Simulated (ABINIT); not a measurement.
Two runs on AlPO4 (P2_1).

The structure is monoclinic, space group P2_1 (No. 4). The conventional cell has a = 4.982 Å, b = 8.271 Å, c = 5.061 Å, α = 90.00°, β = 118.56°, γ = 90.00°. Nearest to Al lie 4 O at 1.72 to 1.74 Å. P has 4 O at 1.51 to 1.53 Å nearest. Nearest to O lie 1 P at 1.53 Å and 1 Al at 1.74 Å. Nearest to O lie 1 P at 1.52 Å and 1 Al at 1.73 Å. Nearest to O lie 1 P at 1.51 Å and 1 Al at 1.72 Å. O has 1 P at 1.52 Å and 1 Al at 1.74 Å nearest. Farther neighbours and most contacts between anions are not listed.

```xyz
12
Lattice="4.9819 0.0000 0.0000 0.0000 8.2713 0.0000 -2.4197 0.0000 4.4452" Properties=species:S:1:pos:R:3 pbc="T T T"
Al    0.5109    7.7099    2.9098
Al    2.0514    3.5743    1.5354
P    -0.4132    4.6186    3.0655
P     2.9755    0.4829    1.3797
O     0.7225    3.6877    2.6495
O     1.8398    7.8234    1.7957
O     3.4073    4.5019    2.0918
O    -0.8450    0.3663    2.3534
O     0.0769    6.0520    3.0706
O     2.4854    1.9164    1.3746
O     1.0306    0.0907    4.4330
O     1.5316    4.2263    0.0122
```

The cell and positions are those that the Materials Project relaxed with its own functionals (PBE, PBE+U or r2SCAN), kept fixed.

The first (ABINIT, G0W0 on LDA, norm-conserving files, 2×1×2 mesh, 318 bands, screening to 106.1 eV, Godby-Needs plasmon pole) moved the gap on the mesh from 5.52 eV to 8.58 eV.

**Question.** What gap does the second give (ABINIT, G0W0 on LDA, norm-conserving files, 2×1×2 mesh, 318 bands, screening to 106.1 eV, contour deformation)?

8.59 eV, that is +0.005 eV from the first. These two treatments agree here; that need not hold for other pole counts or grids.

The 2×1×2 mesh is coarse for this cell, which bears on the long-range parts of exchange and screening.

Wall times in the study that this comes from, which may hold more runs than are used here (ABINIT, LDA, AlPO4, 12 atoms, cutoff 36 Ha), all on 4 MPI ranks of Arm Neoverse V1, shared host:

| run | k-mesh | bands | screening cutoff | frequencies | wall time |
| --- | --- | --- | --- | --- | --- |
| SCF | 4×2×4 | – | – | – | 3 min |
| states at fixed density | 2×1×2 | 348 | – | – | 5.6 min |
| screening | 2×1×2 | 318 | 3.9 Ha | plasmon pole | 3.3 min |
| G0W0 self-energy | 2×1×2 | 318 | 3.9 Ha | plasmon pole | 6 min |
| screening | 2×1×2 | 318 | 3.9 Ha | – | 3.6 min |
| G0W0 self-energy | 2×1×2 | 318 | 3.9 Ha | contour deformation | 3.1 min |

Each time is that of one step. Some steps read the files of earlier runs, which need not all be listed here.

[Paths, hosts, dates, memory and timing lines, banners, echoed tables and standing remarks are left out of the program output.]

[Logs are printed without paths, hosts, clocks, repeated set-up lines and the standing remarks that a program may print on its own settings, such as how far it seeks lower states.]

[Runs of the session that timed out or met a known fault of the program may be left out.]

[Hosts, paths, dates, database ids (printed as entryN), source tags and the programs' standing remarks are cut or masked in the printed files.]

[G0W0 gaps are taken among the corrected bands and points alone; a level outside them can change the order at an edge.]

[Where the unnamed code stands beside ABINIT at settings called matched, ABINIT's density can come from a denser mesh and the files from another edition; pairs whose starting gaps differed by over 0.03 eV were left out, so agreement reads better than it is.]
